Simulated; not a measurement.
# Magnetic state of MnPd3 from several starts

Wanted: the moments of MnPd3 and the energy of each order that was tried.

Main program and level: unnamed code; PBEsol; plane-wave spin-polarised DFT, collinear, default PAW files, self-consistent single point.

## 1. Starting point

It takes space group P6_3/mmc (No. 194, hexagonal). The conventional cell has a = 5.538 Å, b = 5.538 Å, c = 4.504 Å, α = 90.00°, β = 90.00°, γ = 120.00°. Nearest to Mn lie 12 Pd at 2.76 to 2.77 Å. Pd has 8 Pd at 2.76 to 2.78 Å and 4 Mn at 2.76 to 2.77 Å nearest. Farther neighbours are not listed.

## 2. Start 1: ferro ++

The density is converged from the given moments; the state reached depends on that start.

All moments start parallel, the simplest order.

Contents of input.yaml:

```yaml
crystal:
  lattice:
    - [5.5381418521, 0.0, 0.0]
    - [-2.769070926, 4.7961715337, 0.0]
    - [0.0, 0.0, 4.50409854]
  atoms:
    - { symbol: Mn, position: [0.33333333, 0.66666667, 0.75], spin: 3.5 }
    - { symbol: Mn, position: [0.66666667, 0.33333333, 0.25], spin: 3.5 }
    - { symbol: Pd, position: [0.83252872, 0.16747128, 0.75] }
    - { symbol: Pd, position: [0.33494255, 0.16747128, 0.75] }
    - { symbol: Pd, position: [0.83252872, 0.66505745, 0.75] }
    - { symbol: Pd, position: [0.66505745, 0.83252872, 0.25] }
    - { symbol: Pd, position: [0.16747128, 0.83252872, 0.25] }
    - { symbol: Pd, position: [0.16747128, 0.33494255, 0.25] }
magnetization:
  spin_polarized: true
kpoints:
  mp_grid: { grid: [8, 8, 8] }
hamiltonian:
  xc: pbesol
scf:
  occupations: { method: fermi_dirac, width: 0.1 }
  lower_state_search: "off"
checkpoint:
  write: ground.run
  compress: false
  write_wavefunctions: false
  write_every: 100000
```

Launch:

```console
dft run input.yaml --threads 4 --pin off --max-ram 8192MiB --backend cpu --events-out ev --progress --plain --runs-dir out
```

Numbers of over 12 decimals in the logs are rounded to 6 here.

What it wrote:

```text
Engine: dft, x86_64-unknown-linux-gnu
Pseudopotentials: kind: paw
Pseudopotential: Mn, paw, valence charge 15, recommended cutoff 420 eV (normal), Mn.paw
Pseudopotential: Pd, paw, valence charge 18, recommended cutoff 420 eV (normal), Pd.paw
Functional definition: PBEsol
  exchange = pbesol_x
  correlation = pbesol_c
Crystal: 8 atoms, lattice volume = 119.637 Å³
Basis set: ecut = 420 eV, 2331 PW (Γ)
Bands: 87, of which v1, the nominal top of the filled ones, is band 69 counted from 1 (68 counted from 0)
Symmetry: 24 space group operations
Space group: P63/mmc (ITA 194), of the structure as read, at distance tolerance 4.9e-5 Å
Magnetic group: BNS 194.263 (UNI 1493), of the structure as read, at distance tolerance 4.9e-5 Å
k-points: 50 of 512
Non-local potential: Mn, projectors of the file, l = 0: 3, l = 1: 2, l = 2: 3, l = 3: 1
Non-local potential: Pd, projectors of the file, l = 0: 2, l = 1: 2, l = 2: 2, l = 3: 1
PAW form: soft (Blöchl's): semilocal exchange-correlation on the pseudo side does not see the compensation charge
PAW frozen core: Mn, regenerated for the run's functional, and the local potential with it (the file was generated under x = pbe(κ = 0.804, μ = 0.219515), c = pbe(β = 0.066725))
PAW frozen core: Pd, regenerated for the run's functional, and the local potential with it (the file was generated under x = pbe(κ = 0.804, μ = 0.219515), c = pbe(β = 0.066725))
PAW one-centre angular grid: Mn, 590 points (default); XC on 64 Gauss nodes
PAW one-centre angular grid: Pd, 590 points (default); XC on 64 Gauss nodes
Initial density: superposition of atomic densities (chi_scale 0.1, normalization cell, long waves kept (reshape's long-wave potential 0.00 eV rms))
Starting moments: Σ|m| = 7 μB on 2 of 8 sites
Initial wavefunctions: pseudopotential atomic-orbital guess
Functional: x = pbesol(κ = 0.804, μ = 0.123457), c = pbesol(β = 0.046)
SCF iter   1: F=—  HF=-49236.932862 eV  |F-HF|=—  |Δ(HF+E_count)|=         —  Δρ=4.22e-1 (↑2.02e-1 ↓4.22e-1)  dr2=6.30e2  dr2_m=2.15e1  M=1.014 μB ∫|m|=1.017 μB  β_m=0.30  ethr=3.10e-3  ⟨swp⟩=5.4  Hψ=29084  notcnv=0  defer=163
preconditioner: auto → Kerker (q_TF=auto, 2.794 Å⁻¹)  [metal: Δε(μ)=0.003 eV  Ē_g=7.814 eV  σ=0.100 eV  W_gap=0.01  n_scr=46 (ndim 8)  ℏωp=29.2 eV  f_vac=0.000  D(μ)=15.30/eV (n_scr^D=228)]
spin=Collinear: Kerker preconditioning applied to the charge; magnetization (m = ρ↑ − ρ↓) channel mixes plain (no charge-response kernel on spin).
SCF iter   2: F=—  HF=-49193.344574 eV  |F-HF|=—  |Δ(HF+E_count)|=    4.36e1  Δρ=2.47e-1 (↑2.47e-1 ↓1.09e-1)  dr2=1.30e2  dr2_m=5.55e0  M=4.672 μB ∫|m|=4.883 μB  β_m=0.30  ethr=3.10e-3  ⟨swp⟩=4.0  Hψ=21426  notcnv=0  defer=336
SCF iter   3: F=—  HF=-49180.282360 eV  |F-HF|=—  |Δ(HF+E_count)|=    1.31e1  Δρ=5.10e-2 (↑3.37e-2 ↓5.10e-2)  dr2=1.01e1  dr2_m=3.40e-1  M=7.712 μB ∫|m|=7.941 μB  β_m=0.30  ethr=3.10e-3  ⟨swp⟩=4.0  Hψ=19545  notcnv=0  defer=470
SCF iter   4: F=—  HF=-49178.506391 eV  |F-HF|=—  |Δ(HF+E_count)|=    1.78e0  Δρ=4.32e-2 (↑4.32e-2 ↓3.10e-2)  dr2=9.64e-1  dr2_m=1.26e0  M=8.534 μB ∫|m|=8.667 μB  β_m=0.30  ethr=3.10e-3  ⟨swp⟩=2.8  Hψ=15923  notcnv=0  defer=465
SCF iter   5: F=—  HF=-49178.563315 eV  |F-HF|=—  |Δ(HF+E_count)|=   5.69e-2  Δρ=3.25e-2 (↑1.31e-2 ↓3.25e-2)  dr2=6.08e-1  dr2_m=4.75e-1  M=8.429 μB ∫|m|=8.585 μB  β_m=0.30  ethr=6.99e-4  ⟨swp⟩=2.2  Hψ=15702  notcnv=0  defer=471
Mixer restart at iter 5: flushing history
spin-set hold released at iteration 5 (the charge has settled, or the pull on large starting moments outlasts its swing): the magnetisation degrees of freedom join the quasi-Newton model from the next iteration; the mixer history was flushed
SCF iter   6: F=—  HF=-49178.569853 eV  |F-HF|=—  |Δ(HF+E_count)|=   6.54e-3  Δρ=2.07e-2 (↑2.07e-2 ↓2.06e-2)  dr2=3.22e-1  dr2_m=4.31e-1  M=8.694 μB ∫|m|=8.873 μB  β_m=0.55  ethr=4.40e-4  ⟨swp⟩=2.0  Hψ=10901  notcnv=0  defer=475
SCF iter   7: F=—  HF=-49178.621963 eV  |F-HF|=—  |Δ(HF+E_count)|=   5.21e-2  Δρ=1.73e-2 (↑8.67e-3 ↓1.73e-2)  dr2=1.69e-1  dr2_m=1.57e-1  M=8.839 μB ∫|m|=9.018 μB  β_m=0.69  ethr=2.33e-4  ⟨swp⟩=1.7  Hψ=9326  notcnv=0  defer=475
SCF iter   8: F=—  HF=-49178.656025 eV  |F-HF|=—  |Δ(HF+E_count)|=   3.41e-2  Δρ=2.24e-3 (↑2.24e-3 ↓2.13e-3)  dr2=1.56e-2  dr2_m=5.22e-4  M=9.128 μB ∫|m|=9.345 μB  β_m=0.66  ethr=1.22e-4  ⟨swp⟩=2.3  Hψ=14525  notcnv=0  defer=470
SCF iter   9: F=—  HF=-49178.652226 eV  |F-HF|=—  |Δ(HF+E_count)|=   3.80e-3  Δρ=6.72e-4 (↑6.72e-4 ↓5.01e-4)  dr2=9.34e-4  dr2_m=1.81e-4  M=9.169 μB ∫|m|=9.387 μB  β_m=0.80  ethr=1.13e-5  ⟨swp⟩=2.0  Hψ=13474  notcnv=0  defer=470
SCF iter  10: F=—  HF=-49178.652390 eV  |F-HF|=—  |Δ(HF+E_count)|=   1.63e-4  Δρ=4.54e-4 (↑4.54e-4 ↓4.42e-4)  dr2=6.82e-4  dr2_m=1.06e-4  M=9.177 μB ∫|m|=9.398 μB  β_m=0.90  ethr=6.77e-7  ⟨swp⟩=2.2  Hψ=11410  notcnv=0  defer=470
SCF iter  11: F=—  HF=-49178.652363 eV  |F-HF|=—  |Δ(HF+E_count)|=   2.68e-5  Δρ=1.93e-4 (↑1.30e-4 ↓1.93e-4)  dr2=1.14e-4  dr2_m=9.30e-6  M=9.190 μB ∫|m|=9.412 μB  β_m=0.86  ethr=4.94e-7  ⟨swp⟩=1.0  Hψ=8242  notcnv=0  defer=470
SCF iter  12: F=—  HF=-49178.652352 eV  |F-HF|=—  |Δ(HF+E_count)|=   1.10e-5  Δρ=3.86e-5 (↑3.86e-5 ↓3.47e-5)  dr2=6.10e-7  dr2_m=1.33e-6  M=9.194 μB ∫|m|=9.416 μB  β_m=0.93  ethr=8.26e-8  ⟨swp⟩=1.6  Hψ=8960  notcnv=0  defer=470
SCF iter  13: F=—  HF=-49178.652355 eV  |F-HF|=—  |Δ(HF+E_count)|=   3.12e-6  Δρ=1.12e-5 (↑1.12e-5 ↓3.79e-6)  dr2=9.31e-8  dr2_m=5.16e-8  M=9.194 μB ∫|m|=9.417 μB  β_m=0.97  ethr=7.25e-11  ⟨swp⟩=3.0  Hψ=22700  notcnv=0
SCF iter  14: F=-49178.652355 eV  HF=-49178.652355 eV  |F-HF|=1.31e-10  |Δ(HF+E_count)|=   1.40e-8  Δρ=1.23e-6 (↑1.23e-6 ↓1.04e-6)  dr2=1.58e-9  dr2_m=9.87e-10  M=9.195 μB ∫|m|=9.417 μB  ethr=6.74e-11  ⟨swp⟩=1.0  Hψ=19909  notcnv=0
SCF 1 converged in 14 iterations: F = -49178.652355 eV  dr2 = 1.58e-9
  greatest PAW one-centre occupation: 1.002 electrons in one spin orbital (limit 2), on the Mn atom at site 1 (counted from 0), in its partial waves of l = 1
SCF converged after 14 iterations
Magnetization: 9.1946 μB (73.5973 up, 64.4027 down)
Absolute magnetization: 9.4182 μB (∫|ρ↑−ρ↓|, with the PAW one-centre terms)
Spin contamination: 0.4791 ħ² per cell (⟨S²⟩ above its minimum at these occupations)
Per-site moments (μB) at R_I (Å): [(3.926432, 1.137410), (3.926432, 1.137410), (0.189082, 1.136727), (0.189082, 1.136727), (0.189082, 1.136727), (0.189082, 1.136727), (0.189082, 1.136727), (0.189082, 1.136727)]
Free energy (F): -49178.652355 eV
Harris-Foulkes:  -49178.652355 eV  (|F-HF|=1.31e-10)
Internal energy: -49178.393572 eV  (E = F + TS)
E sigma→0 (E₀):  -49178.522963 eV
Entropy (-TS):   -0.258783 eV (-32.348 meV/atom)
Fermi energy:    18.058603 eV
--- Per-component energies (eV) ---
  E_band       = -1382.008953
  E_kinetic    = 3681.155443
  E_local      = -14540.884221  (includes V_loc(G=0)·N_el)
  E_nonlocal   = 1813.678581
  E_hartree    = 5900.539235
  E_xc         = -1228.175326
  E_vxc        = -1552.296741  (∫ρ·V_xc dr)
  E_paw        = -24657.665353  (= ΣΔE_a)
  E_vpaw       = -2584.744208  (= ΣTr[D̂ρ^β])
  E_aug_tail   = 0.001285  (compensation charges beyond the density's cutoff)
  E_ewald      = -20149.197661
  E_core_change = 2.154445  (= ΣΔE_core)
  E_smearing   = -0.258783  (= −TS)
  E_closure    = 0.000000  (closes the sum)
  Σ components = -49178.652355   (vs F -49178.652355, Δ=0.00e0)
```

It took 16 s on 4 threads of Intel Xeon Platinum 8559C (Emerald Rapids), shared host; peak memory 1 GiB.

Reading the cycles: dr2 is the Hartree energy of the density residual (eV), the measure of convergence; HF is the Harris–Foulkes estimate of the energy, which meets the free energy F at convergence.

Site moment by atom:

```csv
atom,site moment (μB)
Mn1,3.93
Mn2,3.93
Pd3,0.19
Pd4,0.19
Pd5,0.19
Pd6,0.19
Pd7,0.19
Pd8,0.19
```

The run ends ferromagnetic, with moments up to 3.93 μB.

## 3. Run 2 (antiferro +−)

Opposed moments come next; the k mesh has the same density, so that energies compare.

Edit input.yaml of step 2 so:

```diff
@@ -7,3 +7,3 @@
     - { symbol: Mn, position: [0.33333333, 0.66666667, 0.75], spin: 3.5 }
-    - { symbol: Mn, position: [0.66666667, 0.33333333, 0.25], spin: 3.5 }
+    - { symbol: Mn, position: [0.66666667, 0.33333333, 0.25], spin: -3.5 }
     - { symbol: Pd, position: [0.83252872, 0.16747128, 0.75] }
```

What it wrote:

```text
[...]
Crystal: 8 atoms, lattice volume = 119.637 Å³
Basis set: ecut = 420 eV, 2331 PW (Γ)
Bands: 87, of which v1, the nominal top of the filled ones, is band 69 counted from 1 (68 counted from 0)
Symmetry: 12 space group operations
[...]
k-points: 50 of 512 (time reversal used)
[...]
Starting moments: Σ|m| = 7 μB on 2 of 8 sites
Starting magnetic order: antiferromagnet; an inversion exchanges its spin sublattices: spin-degenerate at every k-point
[...]
SCF iter   1: F=—  HF=-49236.941854 eV  |F-HF|=—  |Δ(HF+E_count)|=         —  Δρ=3.31e-1 (↑3.31e-1 ↓3.31e-1)  dr2=6.29e2  dr2_m=2.14e1  M=0.000 μB ∫|m|=0.847 μB  β_m=0.30  ethr=3.10e-3  ⟨swp⟩=5.3  Hψ=29120  notcnv=0  defer=214
[...]
SCF iter  16: F=-49178.636821 eV  HF=-49178.636821 eV  |F-HF|=1.06e-8  |Δ(HF+E_count)|=   1.34e-8  Δρ=1.56e-6 (↑1.48e-6 ↓1.56e-6)  dr2=1.34e-8  dr2_m=1.69e-10  M=-0.000 μB ∫|m|=8.495 μB  ethr=7.25e-11  ⟨swp⟩=2.0  Hψ=15420  notcnv=0
SCF 1 converged in 16 iterations: F = -49178.636821 eV  dr2 = 1.34e-8
[...]
SCF converged after 16 iterations
Magnetization: -0.0000 μB (69.0000 up, 69.0000 down)
Absolute magnetization: 8.5093 μB (∫|ρ↑−ρ↓|, with the PAW one-centre terms)
[...]
Per-site moments (μB) at R_I (Å): [(3.887976, 1.137410), (-3.887976, 1.137410), (-0.021244, 1.136727), (-0.021244, 1.136727), (-0.021244, 1.136727), (0.021244, 1.136727), (0.021244, 1.136727), (0.021244, 1.136727)]
Free energy (F): -49178.636821 eV
[...]
Internal energy: -49178.385783 eV  (E = F + TS)
E sigma→0 (E₀):  -49178.511302 eV
Entropy (-TS):   -0.251038 eV (-31.380 meV/atom)
Fermi energy:    18.136104 eV
[...]
```

It took 26 s on 4 threads; peak memory 1.1 GiB.

Site moment by atom:

```csv
atom,site moment (μB)
Mn1,3.89
Mn2,-3.89
Pd3,-0.02
Pd4,-0.02
Pd5,-0.02
Pd6,0.02
Pd7,0.02
Pd8,0.02
```

The run ends antiferromagnetic, with moments up to 3.89 μB, 1.94 meV an atom above the first run in free energy.

## 4. Start 3: antiferro q=(0,1/2,0) +−−+

Wavevectors q are in fractions of the reciprocal vectors of the first cell as typed.

The cell is doubled to 16 atoms to hold this order.

Contents of input.yaml:

```yaml
crystal:
  lattice:
    - [5.5381418521, 0.0, 0.0]
    - [-5.538141852, 9.5923430674, 0.0]
    - [0.0, 0.0, 4.50409854]
  atoms:
    - { symbol: Mn, position: [0.33333333, 0.333333335, 0.75], spin: 3.5 }
    - { symbol: Mn, position: [0.33333333, 0.833333335, 0.75], spin: -3.5 }
    - { symbol: Mn, position: [0.66666667, 0.166666665, 0.25], spin: -3.5 }
    - { symbol: Mn, position: [0.66666667, 0.666666665, 0.25], spin: 3.5 }
    - { symbol: Pd, position: [0.83252872, 0.08373564, 0.75] }
    - { symbol: Pd, position: [0.83252872, 0.58373564, 0.75] }
    - { symbol: Pd, position: [0.33494255, 0.08373564, 0.75] }
    - { symbol: Pd, position: [0.33494255, 0.58373564, 0.75] }
    - { symbol: Pd, position: [0.83252872, 0.332528725, 0.75] }
    - { symbol: Pd, position: [0.83252872, 0.832528725, 0.75] }
    - { symbol: Pd, position: [0.66505745, 0.41626436, 0.25] }
    - { symbol: Pd, position: [0.66505745, 0.91626436, 0.25] }
    - { symbol: Pd, position: [0.16747128, 0.41626436, 0.25] }
    - { symbol: Pd, position: [0.16747128, 0.91626436, 0.25] }
    - { symbol: Pd, position: [0.16747128, 0.167471275, 0.25] }
    - { symbol: Pd, position: [0.16747128, 0.667471275, 0.25] }
magnetization:
  spin_polarized: true
kpoints:
  mp_grid: { grid: [8, 4, 8] }
hamiltonian:
  xc: pbesol
scf:
  occupations: { method: fermi_dirac, width: 0.1 }
  lower_state_search: "off"
checkpoint:
  write: ground.run
  compress: false
  write_wavefunctions: false
  write_every: 100000
```

What it wrote:

```text
[...]
Crystal: 16 atoms, lattice volume = 239.275 Å³
Basis set: ecut = 420 eV, 4669 PW (Γ)
Bands: 174, of which v1, the nominal top of the filled ones, is band 138 counted from 1 (137 counted from 0)
Symmetry: 8 space group operations
[...]
k-points: 65 of 256
[...]
Starting moments: Σ|m| = 14 μB on 4 of 16 sites
[...]
Free energy (F): -98357.364916 eV
[...]
Internal energy: -98356.872656 eV  (E = F + TS)
E sigma→0 (E₀):  -98357.118786 eV
Entropy (-TS):   -0.492260 eV (-30.766 meV/atom)
Fermi energy:    18.107951 eV
[...]
[key lines of the parts left out:]
SCF converged after 16 iterations
Magnetization: -0.0000 μB (138.0000 up, 138.0000 down)
```

It took 96 s on 4 threads; peak memory 3.5 GiB; 5.7 min of CPU time.

Site moment by atom:

```csv
atom,site moment (μB)
Mn1,3.88
Mn2,-3.88
Mn3,-3.88
Mn4,3.88
Pd5,-0.06
Pd6,0.06
Pd7,-0.06
Pd8,0.06
Pd9,0.01
Pd10,-0.01
Pd11,0.06
Pd12,-0.06
Pd13,0.06
Pd14,-0.06
Pd15,-0.01
Pd16,0.01
```

The run ends antiferromagnetic, with moments up to 3.88 μB, 3.76 meV an atom below the first run in free energy.

## 5. Run 4 (antiferro q=(0,0,1/2) +−+−)

A self-consistent run from these starting moments shows which magnetic state they lead to.

This order needs a doubled cell of 16 atoms.

This run holds the same structure in another cell (b 11.076 → 5.538 Å, c 4.504 → 9.008 Å).

Contents of input.yaml:

```yaml
crystal:
  lattice:
    - [5.5381418521, 0.0, 0.0]
    - [-2.769070926, 4.7961715337, 0.0]
    - [0.0, 0.0, 9.00819708]
  atoms:
    - { symbol: Mn, position: [0.33333333, 0.66666667, 0.375], spin: 3.5 }
    - { symbol: Mn, position: [0.33333333, 0.66666667, 0.875], spin: -3.5 }
    - { symbol: Mn, position: [0.66666667, 0.33333333, 0.125], spin: 3.5 }
    - { symbol: Mn, position: [0.66666667, 0.33333333, 0.625], spin: -3.5 }
    - { symbol: Pd, position: [0.83252872, 0.16747128, 0.375] }
    - { symbol: Pd, position: [0.83252872, 0.16747128, 0.875] }
    - { symbol: Pd, position: [0.33494255, 0.16747128, 0.375] }
    - { symbol: Pd, position: [0.33494255, 0.16747128, 0.875] }
    - { symbol: Pd, position: [0.83252872, 0.66505745, 0.375] }
    - { symbol: Pd, position: [0.83252872, 0.66505745, 0.875] }
    - { symbol: Pd, position: [0.66505745, 0.83252872, 0.125] }
    - { symbol: Pd, position: [0.66505745, 0.83252872, 0.625] }
    - { symbol: Pd, position: [0.16747128, 0.83252872, 0.125] }
    - { symbol: Pd, position: [0.16747128, 0.83252872, 0.625] }
    - { symbol: Pd, position: [0.16747128, 0.33494255, 0.125] }
    - { symbol: Pd, position: [0.16747128, 0.33494255, 0.625] }
magnetization:
  spin_polarized: true
kpoints:
  mp_grid: { grid: [8, 8, 4] }
hamiltonian:
  xc: pbesol
scf:
  occupations: { method: fermi_dirac, width: 0.1 }
  lower_state_search: "off"
checkpoint:
  write: ground.run
  compress: false
  write_wavefunctions: false
  write_every: 100000
```

What it wrote:

```text
[...]
Crystal: 16 atoms, lattice volume = 239.275 Å³
Basis set: ecut = 420 eV, 4687 PW (Γ)
Bands: 174, of which v1, the nominal top of the filled ones, is band 138 counted from 1 (137 counted from 0)
Symmetry: 12 space group operations
[...]
k-points: 35 of 256
[...]
Starting moments: Σ|m| = 14 μB on 4 of 16 sites
[...]
Free energy (F): -98357.306326 eV
[...]
Internal energy: -98356.801456 eV  (E = F + TS)
E sigma→0 (E₀):  -98357.053891 eV
Entropy (-TS):   -0.504871 eV (-31.554 meV/atom)
Fermi energy:    18.128478 eV
[...]
[key lines of the parts left out:]
SCF converged after 15 iterations
Magnetization: 0.0000 μB (138.0000 up, 138.0000 down)
```

Wall time 26 s (4 threads); peak memory 2.2 GiB.

The run ends antiferromagnetic, with moments up to 3.90 μB, 0.101 meV an atom below the first run in free energy.

[end of part 1 of 2]

[Logs and program files are shortened in this print: banners, set-up blocks, solver, clock and traceback lines can be left out without a mark of their own.]

[Logs are printed without paths, hosts, clocks, repeated set-up lines and the standing remarks that a program may print on its own settings, such as how far it seeks lower states.]

[Hosts, paths, dates, database ids (printed as entryN), source tags and the programs' standing remarks are cut or masked in the printed files.]

[Where a cell is said to come from a database of computed structures, the database is the Materials Project.]
